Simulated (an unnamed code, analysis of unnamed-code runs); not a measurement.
# Charge state −1 of V_Ga in Ga2O3 (R-3c), part 2 of 2

Wanted: the geometry of V_Ga at charge −1 in Ga2O3 (R-3c), and the states that it brings. We take a cell of 80 host atoms with 1 Ga taken out.

unnamed code; plane-wave PAW DFT, PBE; relaxation and single points of a defect supercell at fixed charge in a uniform background.

So far: Set-up; Geometry, PBE.

### 3. Single point on the relaxed structure

Level of this step: plane-wave PAW DFT, PBE; single point of a charged defect supercell on the structure relaxed with PBE; PAW set soft_1 (unnamed code).

This run also reports how far each state near the gap is spread.

qm1.point/input.yaml

```yaml
crystal:
  checkpoint: "../qm1.relax_smeared.run"
  host: checkpoint
total_charge: -1
basis:
  ecutwfc: 420
  xc_grid: 2
hamiltonian:
  xc: pbe
  pseudopotentials: { kind: paw, paw: { folder: soft_1 } }
kpoints:
  mp_grid: { grid: [1, 1, 1] }
scf:
  occupations: { method: fermi_dirac, width: 0.01 }
  max_iter: 80
output:
  forces: true
  eigenvalues: true
  charged_corrections:
    epsilon: [4.48, 4.48, 4.34]
    static_epsilon: [13.08, 13.08, 18.82]
    defect_position: [0.572079, 0.572079, 0.572079]
  eigenstates: { localisation: true }
  populations: true
  band_densities: [{ bands: [v1, v1] }, { bands: [c1, c1] }]
  write_density: true
  write_potential: true
  volumetric_format: npy
  elf: true
checkpoint:
  read: "../qm1.relax_smeared.run"
  write: "../qm1.point.run"
  compress: false
  write_wavefunctions: false
  write_every: 100000
```

Run with:

```console
$ dft run input.yaml --threads 4 --pin off --max-ram 11304MiB --backend cpu --events-out ev --progress --plain --runs-dir out
```

Numbers of over 12 decimals in the logs are rounded to 6 here.

Output:

```text
[...]
crystal.checkpoint: the structure is that of <dir>, a `relax` run, at its step 6: its result, under pbe at a charge of -1 e; 79 atoms read, 0 with a starting moment; crystal.structure_sha256 for this input is
[...]
Crystal: 79 atoms, lattice volume = 804.916 Å³
Basis set: ecut = 420 eV, 15679 PW (Γ), exchange–correlation on 150×150×150 points (8 copies of the dense FFT grid, shifted against one another)
Bands: 425, of which v1, the nominal top of the filled ones, is band 346 counted from 1 (345 counted from 0)
Symmetry: 1 space group operations
[...]
k-points: 1
[...]
Stability of the state it starts from, as read at its close in the unpolarized treatment: not read negative (Ritz values of 1 − χ₀K, real part plus size of imaginary part, from 1.0 to 1.1, by its mixing steps under no symmetry)
[...]
SCF iter   1: F=—  HF=-144517.523903 eV  |F-HF|=—  |Δ(HF+E_count)|=         —  Δρ=2.67e-6  dr2=7.90e-8  ethr=3.61e-11  ⟨swp⟩=3.0  Hψ=1047  notcnv=0
[...]
SCF iter   2: F=-144517.523903 eV  HF=-144517.523903 eV  |F-HF|=6.41e-8  |Δ(HF+E_count)|=  9.90e-10  Δρ=2.50e-6  dr2=6.63e-8  ethr=1.14e-11  ⟨swp⟩=8.0  Hψ=2595  notcnv=0
SCF 1 converged in 2 iterations: F = -144517.523903 eV  dr2 = 6.63e-8
[...]
SCF converged after 2 iterations
Free energy (F): -144517.523903 eV
[...]
Internal energy: -144517.496018 eV  (E = F + TS)
E sigma→0 (E₀):  -144517.509960 eV
Entropy (-TS):   -0.027885 eV (-0.353 meV/atom)
Fermi energy:    8.343914 eV
[...]
--- Forces (eV/Å), atoms counted from 1 ---
  atom   1  Ga    -0.00051692    -0.00071032     0.00053966
  atom   2  Ga    -0.00066991     0.00107664     0.00115008
  [... 8 atoms left out ...]
  atom  11  Ga    -0.00208245     0.00359064     0.00175528
  [... 9 atoms left out ...]
  atom  21  Ga     0.00420665     0.00060427     0.00621022
  [... 13 atoms left out ...]
  atom  35  O      0.00056392     0.00194645    -0.00097830
  [... 3 atoms left out ...]
  atom  39  O     -0.00216198    -0.00255066    -0.00241535
  [... 1 atom left out ...]
  atom  41  Ga    -0.00187746    -0.00352272     0.00423118
  [... 15 atoms left out ...]
  atom  57  O     -0.00137406    -0.00203171    -0.00271829
  [... 2 atoms left out ...]
  atom  60  O      0.00308347     0.00020415    -0.00133696
  [... 5 atoms left out ...]
  atom  66  O     -0.00081754    -0.00232295    -0.00047536
  [... 1 atom left out ...]
  atom  68  O     -0.00289437     0.00279217    -0.00351997
  [... 4 atoms left out ...]
  atom  73  Ga     0.00020924     0.00081517    -0.00263028
  [... 6 atoms left out ...]
  max |Σ_I F_I| component: 2.52e-5 eV/Å
[...]
F Makov-Payne    = n/a  (the rows are of the electrons' constant alone; dft place-levels tells what screens the charge)
[...]
--- Band table (eV) ---
[...]
--- Löwdin populations: 79 sites ---
  site symbol       q [e]
     0     Ga     11.9568
     1     Ga     11.9633
  [... 8 atoms left out ...]
    10     Ga     11.9451
  [... 9 atoms left out ...]
    20     Ga     11.9451
  [... 13 atoms left out ...]
    34      O      6.5891
  [... 3 atoms left out ...]
    38      O      6.6345
  [... 1 atom left out ...]
    40     Ga     11.9451
  [... 15 atoms left out ...]
    56      O      6.5888
  [... 2 atoms left out ...]
    59      O      6.6345
  [... 5 atoms left out ...]
    65      O      6.5890
  [... 1 atom left out ...]
    67      O      6.6345
  [... 4 atoms left out ...]
    72     Ga     11.9524
  [... 6 atoms left out ...]
  spilling = 0.002441 (of n_electrons = 692.000000)
--- Band densities, each state counted as filled ---
  window                                       electrons  max residual (eV)  cut levels
  bands: [v1, v1]                               2.000000             5.0e-9           1
  bands: [c1, c1]                               2.000000             5.0e-9           1
```

Wall time 10 s (4 threads of Arm Neoverse V1, shared host); peak memory 1.3 GiB.

States next to the filling edge at the first k-point, on the run's own zero (eigenstates.tsv). The participation number counts the atoms that a state is spread over, of 79; bands count from 0.

| spin | band | energy (eV) | occupation | participation | largest share on | share |
| --- | --- | --- | --- | --- | --- | --- |
| both | 341 | 8.096 | 2.00 | 29.6 | O74 | 0.07 |
| both | 342 | 8.217 | 2.00 | 14.3 | O68 | 0.19 |
| both | 343 | 8.217 | 2.00 | 14.3 | O60 | 0.16 |
| both | 344 | 8.275 | 2.00 | 15.8 | O60 | 0.12 |
| both | 345 | 8.344 | 1.00 | 10.2 | O35 | 0.21 |
| both | 346 | 8.344 | 1.00 | 10.2 | O57 | 0.24 |
| both | 347 | 10.767 | 0.00 | 75.7 | Ga3 | 0.02 |
| both | 348 | 13.751 | 0.00 | 65.3 | Ga2 | 0.03 |
| both | 349 | 13.812 | 0.00 | 61.4 | Ga13 | 0.03 |
| both | 350 | 14.236 | 0.00 | 33.8 | Ga2 | 0.08 |
| both | 351 | 14.241 | 0.00 | 43.4 | Ga14 | 0.07 |

Löwdin populations of the atoms near the centre, and their excess over far atoms of the same element, which can also hold differences between inequivalent host sites (the log counts sites from 0):

| atom | distance from the centre (Å) | electrons | excess |
| --- | --- | --- | --- |
| O57 | 2.12 | 6.589 | -0.075 |
| O66 | 2.12 | 6.589 | -0.075 |
| O35 | 2.13 | 6.589 | -0.075 |
| O60 | 2.25 | 6.634 | -0.029 |
| O39 | 2.25 | 6.634 | -0.029 |
| O68 | 2.26 | 6.634 | -0.029 |
| Ga73 | 2.71 | 11.952 | -0.011 |
| Ga41 | 2.85 | 11.945 | -0.019 |

Electrostatic potential energy in the ac plane at fractional y = 0.572, through the centre, with atoms of Ga and O within 0.45 Å of it. With pseudopotentials it is smooth inside the atoms' cores, unlike the true potential.

Ten even steps from '0' (-20 eV) to '9' (21 eV), each cell a mean:
```
776555777778888776545677777888
887754577777788887764677777788
888750047766667888750047776777
688771005776631578772005777643
057776325777751057766425787740
137765567788876457755567888774
667765446788888887764456788777
556776545678888888875445778765
786567666778888888887656778764
899856777788888888888777788875
599975777788888888888887788876
657874677788888888888888788887
776545777777888888888887777888
887764677777788888887887767788
888750047776777888873357766777
688771005777642688873005777632
047766325787730047776313787730
027765557788773027765556788773
667764445778777667765446778777
556776545677775556776555677765
786567666777764686567666777764
799856777778775799856777778875
589975777788876599975777788876
657874677888887657874677788887
```
Columns run along a (10.8 Å; values clipped at the 3rd and 97th percentile), rows up along c (10.8 Å). Atoms in or near the plane, at fractional coordinates: Ga at (0.07, 0.07), O at (0.22, 0.37), O at (0.47, 0.28), Ga at (0.07, 0.57), O at (0.22, 0.87), Ga at (0.58, 0.07), O at (0.74, 0.36), O at (0.97, 0.28), O at (0.72, 0.87).

Valence density in the ac plane at fractional y = 0.572, through the centre, with atoms of Ga and O within 0.45 Å of it. It is the smooth field of the valence electrons, not physical close to the nuclei.

Ten steps, logarithmic in the rise over the least value, from '0' (0 e/Å³) to '9' (28 e/Å³), each cell a mean:
```
001222100000000001222100000000
000133210000100000133210000000
000135531001222100135531001121
310024553101234310024553101234
531012343100134431112343100135
432111222100012332111222100023
222111111000000111111211000001
111111111000000000001221000001
354111221000000000001221100001
589621222100000000000122100001
279841122100000000000011100001
125531111100000000000000000000
001221100000000000000000000000
000133210000000000012110000000
000135531001121000023431001121
310124553101234310013553101234
531012343100135531012443200235
442111222100023442111222100024
222111111000001222111111100001
121111111000001111111111000001
354211221100001354211221000001
489621222100001489621222100001
279841122100001279841122100001
024531111100000025641111100000
```
Columns run along a (10.8 Å), rows up along c (10.8 Å). Atoms in or near the plane, at fractional coordinates: Ga at (0.07, 0.07), O at (0.22, 0.37), O at (0.47, 0.28), Ga at (0.07, 0.57), O at (0.22, 0.87), Ga at (0.58, 0.07), O at (0.74, 0.36), O at (0.97, 0.28), O at (0.72, 0.87).

ELF in the ac plane at fractional y = 0.572, through the centre, with atoms of Ga and O within 0.45 Å of it. It is the smooth field of the valence electrons, not physical close to the nuclei.

Ten even steps from '_' (0.00) to '@' (0.81), each cell a mean:
```
__..::------::____..____________..::::----::____....________
____::**%%@@##==..__....::--::____::**%%%%##==..__....::::..
==....++@@@@@@@@**::..::++%%%%++....++@@@@@@@@**::..::++##**
@@++..::##@@@@@@@@++..::**@@@@@@**....**@@@@@@@@++..::**@@@@
@@@@++..::**%%@@@@##::..==%%@@@@@@++..::**@@@@@@##....++@@@@
@@@@##--....--++**++..__..++%%@@@@##::....--++**++..__::**@@
####**::........::..______..--****++::............______..==
::::::....::::::....__________..::..__..::::::....______....
..........==**++--..__________________..--++++--::____......
..____....--##%%##==..__________________::++####==..__......
..______....--**##**::____________________::++**++::____....
......__......::--==::______________________..::--::______..
__..::::----::____....______________::--::..________________
____::**%%%%##==..__....::::..____..++%%%%##==..__....::::..
==....++@@@@@@@@**....::++##**==..__==%%@@@@@@++....::++##**
@@++..::##@@@@@@@@==..::##@@@@@@**....**@@@@@@@@++..::##@@@@
@@@@++..::**%%@@@@**....++@@@@@@@@++..::**@@@@@@##::..++@@@@
@@@@##--....--++**==..__::**@@@@@@%%--..::--**##**::__::**@@
##%%**::......::::..______::==##%%**::......::::--..____::++
::::::....::::::....______....::::::......::......______....
..........==++++--..____................==++==--..____......
..______..--**%%##==..__........______..--**%%##--____......
..______....--**##**::____......______....--**##++..__..::..
..............::--==::______........__......::--==::______..
```
Columns run along a (10.8 Å), rows up along c (10.8 Å). Atoms in or near the plane, at fractional coordinates: Ga at (0.07, 0.07), O at (0.22, 0.37), O at (0.47, 0.28), Ga at (0.07, 0.57), O at (0.22, 0.87), Ga at (0.58, 0.07), O at (0.74, 0.36), O at (0.97, 0.28), O at (0.72, 0.87).

From the caveats of place-levels on the PBE run of this state at the zone centre alone, each cut to its opening words:

- charge −1: it parts from the run at its places by a charge that spreads by about 1.8 Å along one vector (1.4 Å or more is wide), by the spins about the atoms, where the [...]
- charge −1: its only k-point is the zone centre, where a defect's energies can be off by tenths of an eV or more
- charge −1: its displacements don't fall off away from the defect: farther atoms stand 0.025 Å off the host's places

### 4. Summary of results

- charge: −1
- total moment: none, the run has no spin polarisation
- energy over the lowest state of this charge, uncorrected: 0.27 eV
- energy gained in the first finished relaxation of this state as set up: 3.01 eV, from the randomly displaced start
- largest displacement from the ideal sites: 0.18 Å
- atoms nearest to the centre: O 2.12, O 2.12, O 2.13, O 2.25, O 2.25, O 2.26 Å
- correction by place-levels, image charge and alignment (PBE): 0.54 eV
- states at the filling edge: filled in part

In words: At charge −1 the cell relaxes by 3.01 eV from its start (a figure that depends in part on that start) in its first finished relaxation; after the last one (PBE) atoms stand up to 0.18 Å from the ideal sites. place-levels (PBE) holds charge −1 at 2 μB (lowest) and 0 μB (0.27 eV over the lowest), and puts (0/−1) at 0.38 eV above the valence top, with a gap of 2.40 eV. Another run of this charge, with another spin or start, lies 0.27 eV lower under PBE at the zone centre alone, so this is not the ground state. The energy fell by 3.011 eV from the randomly displaced start; against the sites as typed, O66 ends farthest off, by 0.18 Å, once the mean shift is taken out. Under PBE at the zone centre alone, some levels at the filling edge are filled in part, under a smearing of 0.01 eV. Keep in mind: sampling at the zone centre alone can move energies of charged and open-shell states by tenths of an eV or more in cells of this size; PBE makes the gap too small and tends to spread out bound carriers.

[Logs are printed without paths, hosts, clocks, repeated set-up lines and the standing remarks that a program may print on its own settings, such as how far it seeks lower states.]

[Hosts, paths, dates, database ids (printed as entryN), source tags and the programs' standing remarks are cut or masked in the printed files.]

[A defect's name tells the site on which it was built; relaxed atoms can leave that site.]

[For some hosts the program warned that the k-mesh of the response run may be too coarse for force constants and the static dielectric constant; such warnings are not shown here.]
